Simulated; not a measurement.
**Lattice dynamics of ZnSe (Stilleite, F-43m)**

Aim: the vibrations of ZnSe (Stilleite, F-43m), their spectra, and whether the structure is stable.

Calculated with an electronic-structure code; DFT PBE, scalar-relativistic, plane waves, PAW.

## Step 1: Starting point

The structure is cubic, space group F-43m (No. 216). The conventional cell has a = 5.668 Å, b = 5.668 Å, c = 5.668 Å, α = 90.00°, β = 90.00°, γ = 90.00°. Nearest to Zn lie 4 Se at 2.45 Å. Nearest to Se lie 4 Zn at 2.45 Å. Farther neighbours and most contacts between anions are not listed.

As a file:

```cif
data_structure
_symmetry_space_group_name_H-M 'P 1'
_symmetry_Int_Tables_number 1
_cell_length_a 4.0076
_cell_length_b 4.0076
_cell_length_c 4.0076
_cell_angle_alpha 60.000
_cell_angle_beta 60.000
_cell_angle_gamma 60.000
_cell_volume 45.51
loop_
_atom_site_label
_atom_site_type_symbol
_atom_site_fract_x
_atom_site_fract_y
_atom_site_fract_z
_atom_site_occupancy
Zn1 Zn 0.00000 0.00000 0.00000 1
Se2 Se 0.25000 0.25000 0.25000 1
```

## Step 2: Bringing the structure to rest

Harmonic phonons are second derivatives at a point where the forces vanish, and they are wanted at zero stress, so atoms and cell are relaxed first.

The input, input.yaml:

```yaml
crystal:
  lattice:
    - [0.0, 2.8338, 2.8338]
    - [2.8338, 0.0, 2.8338]
    - [2.8338, 2.8338, 0.0]
  atoms:
    - { symbol: Zn, position: [0.0, 0.0, 0.0] }
    - { symbol: Se, position: [0.25, 0.25, 0.25] }
kpoints:
  mp_grid: { grid: [8, 8, 8] }
hamiltonian:
  xc: pbe
scf:
  occupations: { method: gaussian, width: 0.02 }
output:
  forces: true
  stress: true
  eigenvalues: true
relax:
  adjacent_minimum: "off"
  f_tol: 0.005
  max_steps: 80
  cell: { stress_tol: 0.05 }
```

Run with:

```sh
$ dft run input.yaml --threads 8 --pin off --max-ram 15360MiB --backend cpu --events-out ev --progress --plain --runs-dir out
```

Numbers of over 12 decimals in the logs are rounded to 6 here.

The program printed:

```text
Engine: dft, aarch64-unknown-linux-gnu
Pseudopotentials: kind: paw
Pseudopotential: Zn, paw, valence charge 12, recommended cutoff 420 eV (normal), Zn.paw
Pseudopotential: Se, paw, valence charge 16, recommended cutoff 420 eV (normal), Se.paw
Functional definition: PBE
  parameter kappa = 0.804
  parameter beta = 0.066725
  exchange = pbe_x(kappa = kappa, mu = beta*pi^2/3)
  correlation = pbe_c(beta = beta)
Crystal: 2 atoms, lattice volume = 45.513 Å³
Basis set: ecut = 420 eV, 893 PW (Γ), exchange–correlation on 54×54×54 points (8 copies of the dense FFT grid, shifted against one another)
Bands: 18, of which v1, the nominal top of the filled ones, is band 14 counted from 1 (13 counted from 0)
Symmetry: 24 space group operations
Space group: F-43m (ITA 216), of the structure as read, at distance tolerance 3.6e-5 Å
k-points: 29 of 512 (time reversal used)
Non-local potential: Zn, projectors of the file, l = 0: 2, l = 1: 2, l = 2: 3, l = 3: 1
Non-local potential: Se, projectors of the file, l = 0: 2, l = 1: 2, l = 2: 3, l = 3: 1
PAW form: soft (Blöchl's): semilocal exchange-correlation on the pseudo side does not see the compensation charge
PAW one-centre angular grid: Zn, 590 points (default); XC on 64 Gauss nodes
PAW one-centre angular grid: Se, 590 points (default); XC on 64 Gauss nodes
Initial density: superposition of atomic densities (neutral atoms: chi_scale 0, normalization atom), corrected by the library's trained network
Initial wavefunctions: pseudopotential atomic-orbital guess
Functional: x = pbe(κ = 0.804, μ = 0.219515), c = pbe(β = 0.066725)
SCF iter   1: F=—  HF=-8789.526412 eV  |F-HF|=—  |Δ(HF+E_count)|=         —  Δρ=7.91e-4  dr2=4.16e-4  ethr=1.77e-3  ⟨swp⟩=5.9  Hψ=2663  notcnv=0
preconditioner: auto → none  [insulator: Δε(μ)=1.281 eV  Ē_g=11.918 eV  σ=0.020 eV  W_gap=1.00  n_scr=14 (ndim 8)  ℏωp=23.4 eV  f_vac=0.121  D(μ)=0.00/eV (n_scr^D=0)  ε∞_Penn≈4.8]
SCF iter   2: F=—  HF=-8789.526240 eV  |F-HF|=—  |Δ(HF+E_count)|=   1.72e-4  Δρ=3.62e-4  dr2=3.23e-5  ethr=1.49e-6  ⟨swp⟩=2.1  Hψ=1249  notcnv=0
SCF iter   3: F=—  HF=-8789.526260 eV  |F-HF|=—  |Δ(HF+E_count)|=   2.00e-5  Δρ=1.73e-4  dr2=7.26e-6  ethr=1.15e-7  ⟨swp⟩=2.0  Hψ=837  notcnv=0
SCF iter   4: F=—  HF=-8789.526260 eV  |F-HF|=—  |Δ(HF+E_count)|=   2.83e-8  Δρ=7.74e-5  dr2=1.04e-6  ethr=2.59e-8  ⟨swp⟩=2.0  Hψ=754  notcnv=0
SCF iter   5: F=—  HF=-8789.526263 eV  |F-HF|=—  |Δ(HF+E_count)|=   3.61e-6  Δρ=1.79e-5  dr2=2.25e-7  ethr=3.72e-9  ⟨swp⟩=2.0  Hψ=928  notcnv=0
SCF iter   6: F=-8789.526263 eV  HF=-8789.526263 eV  |F-HF|=4.69e-9  |Δ(HF+E_count)|=   1.41e-8  Δρ=4.33e-6  dr2=7.71e-9  ethr=3.57e-10  ⟨swp⟩=5.7  Hψ=2455  notcnv=0
SCF 1 converged in 6 iterations: F = -8789.526263 eV  dr2 = 7.71e-9
  greatest PAW one-centre occupation: 1.000 electrons in one spin orbital (limit 2), on the Se atom at site 1 (counted from 0), in its partial waves of l = 2
relax step   1: F+E_penalty+E_count = -8789.52626344 eV  Δ(F+E_penalty+E_count) = +0.000e0 eV  max|allowed force component| = 1.527e-16 eV/Å  Δτ_max = 0.0000 Å  P = +2.104 GPa  Ω = 45.513 Å³  (6 SCF iters, dr2 threshold 1.00e-7 eV, accepted)
Crystal: 2 atoms, lattice volume = 46.674 Å³
Basis set: ecut = 420 eV, 941 PW (Γ), exchange–correlation on 54×54×54 points (8 copies of the dense FFT grid, shifted against one another)
Initial density: handed on by an earlier stage of this run
Initial wavefunctions: those handed on with the density
iter 1 solved again at ethr=1.25e-6 eV; its pass at ethr=3.10e-3 eV (dr2=3.51e-4 eV) is discarded
SCF iter   1: F=—  HF=-8789.535334 eV  |F-HF|=—  |Δ(HF+E_count)|=         —  Δρ=7.92e-4  dr2=3.65e-4  ethr=1.25e-6  ⟨swp⟩=2.1  Hψ=3250  notcnv=0
preconditioner: auto → none  [insulator: Δε(μ)=1.194 eV  Ē_g=11.781 eV  σ=0.020 eV  W_gap=1.00  n_scr=14 (ndim 8)  ℏωp=23.1 eV  f_vac=0.127  D(μ)=0.00/eV (n_scr^D=0)  ε∞_Penn≈4.8]
SCF iter   2: F=—  HF=-8789.535292 eV  |F-HF|=—  |Δ(HF+E_count)|=   4.29e-5  Δρ=5.37e-4  dr2=7.95e-5  ethr=1.25e-6  ⟨swp⟩=2.0  Hψ=782  notcnv=0
SCF iter   3: F=—  HF=-8789.535295 eV  |F-HF|=—  |Δ(HF+E_count)|=   3.41e-6  Δρ=1.85e-4  dr2=1.80e-5  ethr=2.84e-7  ⟨swp⟩=2.0  Hψ=754  notcnv=0
SCF iter   4: F=—  HF=-8789.535291 eV  |F-HF|=—  |Δ(HF+E_count)|=   4.43e-6  Δρ=7.15e-5  dr2=1.23e-6  ethr=6.42e-8  ⟨swp⟩=2.0  Hψ=763  notcnv=0
SCF iter   5: F=-8789.535291 eV  HF=-8789.535291 eV  |F-HF|=1.71e-8  |Δ(HF+E_count)|=   1.84e-7  Δρ=1.02e-5  dr2=5.96e-8  ethr=7.14e-10  ⟨swp⟩=5.7  Hψ=2412  notcnv=0
SCF 2 converged in 5 iterations: F = -8789.535291 eV  dr2 = 5.96e-8
relax step   2: F+E_penalty+E_count = -8789.53529076 eV  Δ(F+E_penalty+E_count) = -9.027e-3 eV  max|allowed force component| = 6.997e-17 eV/Å  Δτ_max = 0.0000 Å  P = +0.530 GPa  Ω = 46.674 Å³  energy of the carried Pulay correction = -3.847e-4 eV  (5 SCF iters, dr2 threshold 2.00e-7 eV, accepted)
Crystal: 2 atoms, lattice volume = 47.078 Å³
iter 1 solved again at ethr=1.81e-7 eV; its pass at ethr=3.10e-3 eV (dr2=5.07e-5 eV) is discarded
SCF iter   1: F=—  HF=-8789.535872 eV  |F-HF|=—  |Δ(HF+E_count)|=         —  Δρ=2.65e-4  dr2=4.25e-5  ethr=1.81e-7  ⟨swp⟩=2.2  Hψ=3138  notcnv=0
preconditioner: auto → none  [insulator: Δε(μ)=1.156 eV  Ē_g=11.746 eV  σ=0.020 eV  W_gap=1.00  n_scr=14 (ndim 8)  ℏωp=23.0 eV  f_vac=0.127  D(μ)=0.00/eV (n_scr^D=0)  ε∞_Penn≈4.8]
SCF iter   2: F=—  HF=-8789.535862 eV  |F-HF|=—  |Δ(HF+E_count)|=   1.07e-5  Δρ=1.88e-4  dr2=9.61e-6  ethr=1.52e-7  ⟨swp⟩=2.0  Hψ=745  notcnv=0
SCF iter   3: F=—  HF=-8789.535863 eV  |F-HF|=—  |Δ(HF+E_count)|=   8.60e-7  Δρ=6.20e-5  dr2=2.09e-6  ethr=3.43e-8  ⟨swp⟩=2.0  Hψ=754  notcnv=0
SCF iter   4: F=-8789.535862 eV  HF=-8789.535862 eV  |F-HF|=3.17e-8  |Δ(HF+E_count)|=   3.32e-7  Δρ=2.36e-5  dr2=1.35e-7  ethr=7.14e-10  ⟨swp⟩=3.4  Hψ=2230  notcnv=0
SCF 3 converged in 4 iterations: F = -8789.535862 eV  dr2 = 1.35e-7
relax step   3: F+E_penalty+E_count = -8789.53586215 eV  Δ(F+E_penalty+E_count) = -5.714e-4 eV  max|allowed force component| = 6.534e-17 eV/Å  Δτ_max = 0.0000 Å  P = +0.031 GPa  Ω = 47.078 Å³  energy of the carried Pulay correction = -5.165e-4 eV  (4 SCF iters, dr2 threshold 2.00e-7 eV, accepted)
Basis set: ecut = 420 eV, 941 PW (Γ), exchange–correlation on 60×60×60 points (8 copies of the dense FFT grid, shifted against one another)
Initial wavefunctions: pseudopotential atomic-orbital guess (no wavefunctions were taken with the density)
iter 1 solved again at ethr=1.16e-7 eV; its pass at ethr=3.10e-3 eV (dr2=3.24e-5 eV) is discarded
SCF iter   1: F=—  HF=-8789.528135 eV  |F-HF|=—  |Δ(HF+E_count)|=         —  Δρ=7.56e-4  dr2=1.10e-5  ethr=1.16e-7  ⟨swp⟩=2.8  Hψ=3835  notcnv=0
preconditioner: auto → none  [insulator: Δε(μ)=1.160 eV  Ē_g=11.755 eV  σ=0.020 eV  W_gap=1.00  n_scr=14 (ndim 8)  ℏωp=23.0 eV  f_vac=0.127  D(μ)=0.00/eV (n_scr^D=0)  ε∞_Penn≈4.8]
SCF iter   2: F=—  HF=-8789.534252 eV  |F-HF|=—  |Δ(HF+E_count)|=   6.12e-3  Δρ=3.77e-4  dr2=2.44e-6  ethr=3.91e-8  ⟨swp⟩=2.0  Hψ=877  notcnv=0
SCF iter   3: F=—  HF=-8789.535954 eV  |F-HF|=—  |Δ(HF+E_count)|=   1.70e-3  Δρ=1.67e-4  dr2=5.80e-7  ethr=8.73e-9  ⟨swp⟩=2.0  Hψ=807  notcnv=0
SCF iter   4: F=—  HF=-8789.536354 eV  |F-HF|=—  |Δ(HF+E_count)|=   4.00e-4  Δρ=2.20e-5  dr2=3.61e-8  ethr=2.07e-9  ⟨swp⟩=2.0  Hψ=781  notcnv=0
SCF iter   5: F=—  HF=-8789.536360 eV  |F-HF|=—  |Δ(HF+E_count)|=   6.45e-6  Δρ=4.13e-6  dr2=5.11e-9  ethr=1.29e-10  ⟨swp⟩=2.0  Hψ=923  notcnv=0
SCF iter   6: F=—  HF=-8789.536360 eV  |F-HF|=—  |Δ(HF+E_count)|=   1.25e-8  Δρ=2.13e-6  dr2=1.16e-9  ethr=1.83e-11  ⟨swp⟩=2.0  Hψ=754  notcnv=0
SCF iter   7: F=—  HF=-8789.536360 eV  |F-HF|=—  |Δ(HF+E_count)|=   1.22e-8  Δρ=5.73e-7  dr2=7.22e-11  ethr=4.13e-12  ⟨swp⟩=2.0  Hψ=731  notcnv=0
SCF iter   8: F=-8789.536360 eV  HF=-8789.536360 eV  |F-HF|=3.09e-11  |Δ(HF+E_count)|=   1.50e-9  Δρ=9.37e-8  dr2=5.82e-12  ethr=1.00e-12  ⟨swp⟩=5.6  Hψ=2282  notcnv=0
SCF 4 converged in 8 iterations: F = -8789.536360 eV  dr2 = 5.82e-12
relax step   4: F+E_penalty+E_count = -8789.53635999 eV  Δ(F+E_penalty+E_count) = -4.978e-4 eV  max|allowed force component| = 6.650e-17 eV/Å  Δτ_max = 0.0000 Å  P = +0.030 GPa  Ω = 47.078 Å³  stress off target by 3.00e-2 GPa  SCF on the basis re-selected at this cell (its energy is not comparable with the rows above)  (8 SCF iters)
basis re-selected at this cell: Δ(F+E_penalty+E_count) = -4.978e-4 eV, ΔP = -0.001 GPa vs the last step (what re-selecting the basis moved, of the pressure what is left beyond the Pulay correction that the steps carried, after the strain that the cell walked since its last selection, with what the two solves' SCF thresholds leave and, on support functions, any second-order correction that the steps lacked; it is no measure of the basis error at this ecutwfc). The dense FFT grid was sized anew with the basis: this SCF ran on 30×30×30 points, the steps before it on 27×27×27, so part of this shift can come from that change (see relax.cell in the input reference). [rest of the remark cut]
SCF converged after 8 iterations
Free energy (F): -8789.536360 eV
Harris-Foulkes:  -8789.536360 eV  (|F-HF|=3.09e-11)
Internal energy: -8789.536360 eV  (E = F + TS)
E sigma→0 (E₀):  -8789.536360 eV
Fermi energy:    6.900760 eV
--- Per-component energies (eV) ---
  E_band       = -391.603763
  E_kinetic    = 249.346964
  E_local      = -4441.555071  (includes V_loc(G=0)·N_el)
  E_nonlocal   = 18.688599
  E_hartree    = 2055.232410
  E_xc         = -241.034876
  E_vxc        = -149.662735  (∫ρ·V_xc dr)
  E_paw        = -3739.765897  (= ΣΔE_a)
  E_vpaw       = -178.885478  (= ΣTr[D̂ρ^β])
  E_aug_tail   = -0.000935  (compensation charges beyond the density's cutoff)
  E_ewald      = -2690.447554
  E_smearing   = -0.000000  (= −TS)
  E_closure    = 0.000000  (closes the sum)
  Σ components = -8789.536360   (vs F -8789.536360, Δ=0.00e0)
--- Forces (eV/Å), atoms counted from 1 ---
  atom   1  Zn     0.00000000    -0.00000000    -0.00000000
  atom   2  Se     0.00000000     0.00000000     0.00000000
  max |Σ_I F_I| component: 8.90e-17 eV/Å
--- Stress (GPa, compression-positive) ---
        0.029986      -0.000000       0.000000
        0.000000       0.029986       0.000000
        0.000000       0.000000       0.029986
  P = ⅓ Tr σ = 0.0300 GPa (0.300 kbar)
--- Band table (eV; the first three rows and the last of 29) ---
  k-point 0: bands = [... 10 lower, 0.2410, 6.3234, 6.3234, 6.3234, 7.4778, 12.1425, 12.1425, 12.1425]
  k-point 1: bands = [... 10 lower, 0.2398, 5.0278, 6.1808, 6.1808, 8.4725, 12.0587, 12.3849, 12.3849]
  k-point 2: bands = [... 10 lower, 0.2413, 3.3642, 5.8746, 5.8746, 8.9823, 12.7525, 12.7525, 12.7935]
  k-point 28: bands = [... 10 lower, 0.5148, 1.8029, 3.6992, 3.8168, 11.7189, 11.8067, 13.2172, 14.0397]
--- Relaxed structure (3 steps of the walk, 3 accepted, 1 SCFs on fresh bases) ---
  F+E_penalty+E_count = -8789.53635999 eV   max|allowed force component| = 6.650e-17 eV/Å   (the final SCF, on the basis selected at the relaxed cell)
  cell:  # Å, volume = 47.0785 Å³
    - [0, 2.865920, 2.865920]
    - [2.865920, 0, 2.865920]
    - [2.865920, 2.865920, 0]
  atoms:
    - { symbol: Zn, position: [0, 0, 0] }
    - { symbol: Se, position: [0.25, 0.25, 0.25] }
```

Wall time 1.7 s (8 threads of Arm Neoverse V2, shared host); peak memory 0.42 GiB; 10 s of CPU time.

Relaxation path:

| step | energy less that of the first step (eV) | largest force component (eV/Å) | pressure (GPa) | volume (Å³) |
| --- | --- | --- | --- | --- |
| 1 | 0.0000 | 0.0000 | 2.10 | 45.51 |
| 2 | -0.0090 | 0.0000 | 0.53 | 46.67 |
| 3 | -0.0096 | 0.0000 | 0.03 | 47.08 |
| 4* | -0.0101 | 0.0000 | 0.03 | 47.08 |

Relaxation steps marked * repeat the geometry before them on a plane-wave basis chosen anew for their cell, so energy and pressure can jump there.

The run keeps the 24 symmetry operations that it works with, so distortions that break them were not tested.

| conventional cell, symmetrised | before | after | change |
| --- | --- | --- | --- |
| a (Å) | 5.668 | 5.732 | +1.1 % |
| b (Å) | 5.668 | 5.732 | +1.1 % |
| c (Å) | 5.668 | 5.732 | +1.1 % |
| volume (Å³/atom) | 22.76 | 23.54 | +3.4 % |

The relaxed structure:

```
Zn Se
1.0
     0.00000    2.86592    2.86592
     2.86592    0.00000    2.86592
     2.86592    2.86592    0.00000
Zn Se
1 1
Cartesian
  0.0000 0.0000 0.0000
  1.4330 1.4330 1.4330
```

This step gave:

```yaml
pressure: 0.02999 GPa
gap_on_the_k_mesh: 1.154 eV
volume_per_atom: 23.54 Å³
direct_gap_on_mesh: 1.154 eV
```

In this step the volume went from 22.76 to 23.54 Å³/atom.

## Step 3: Tight relaxation

Phonons need a cell at rest on their own settings, so the relaxation is repeated with tight tolerances on forces and stress, using the mesh and the filling of the phonon run that follows.

input.yaml, the sections that differ from step 2:

```yaml
crystal:
  lattice:
    - [0.0, 2.8659201414, 2.8659201414]
    - [2.8659201414, 0.0, 2.8659201414]
    - [2.8659201414, 2.8659201414, 0.0]
  atoms:
    - { symbol: Zn, position: [0.0, 0.0, 0.0] }
    - { symbol: Se, position: [0.25, 0.25, 0.25] }
scf:
  occupations: { method: fixed }
relax:
  adjacent_minimum: "off"
  f_tol: 0.001
  max_steps: 60
  cell: { stress_tol: 0.01 }
# kpoints, hamiltonian, output: as in step 2
```

The program printed:

```text
[...]
Crystal: 2 atoms, lattice volume = 47.078 Å³
Basis set: ecut = 420 eV, 941 PW (Γ), exchange–correlation on 60×60×60 points (8 copies of the dense FFT grid, shifted against one another)
Bands: 18, of which v1, the nominal top of the filled ones, is band 14 counted from 1 (13 counted from 0)
Symmetry: 24 space group operations
[...]
k-points: 29 of 512 (time reversal used)
[...]
k-point 28: bands = [... 10 lower, 0.5101, 1.7995, 3.6955, 3.8133, 11.7117, 11.8014, 13.2109, 14.0344]
--- Relaxed structure (2 steps of the walk, 2 accepted, 1 SCFs on fresh bases) ---
[...]
cell:  # Å, volume = 47.0974 Å³
    - [0, 2.866304, 2.866304]
    - [2.866304, 0, 2.866304]
    - [2.866304, 2.866304, 0]
  atoms:
    - { symbol: Zn, position: [0, 0, 0] }
    - { symbol: Se, position: [0.250000, 0.250000, 0.250000] }
[key lines of the parts left out:]
SCF converged after 6 iterations
Free energy (F): -8789.536356 eV
Fermi energy:    6.318053 eV
P = ⅓ Tr σ = 0.0073 GPa (0.073 kbar)
```

Wall time 1.2 s (8 threads); peak memory 0.4 GiB.

Little changed from the start: no atom moved by 0.005 Å and no cell edge by 0.1 %.

Numbers from this step:

- pressure: 0.007297 GPa
- gap on the k-mesh: 1.153 eV
- volume per atom: 23.55 Å³
- direct gap on mesh: 1.153 eV

The forces vanish by symmetry and the pressure is 0.007 GPa, within the tolerances set. The cell now holds 23.55 Å³/atom.

(Continued in part 2 of 2.)

[Logs are printed without paths, hosts, clocks, repeated set-up lines and the standing remarks that a program may print on its own settings, such as how far it seeks lower states.]

[Hosts, paths, dates, database ids (printed as entryN), source tags and the programs' standing remarks are cut or masked in the printed files.]
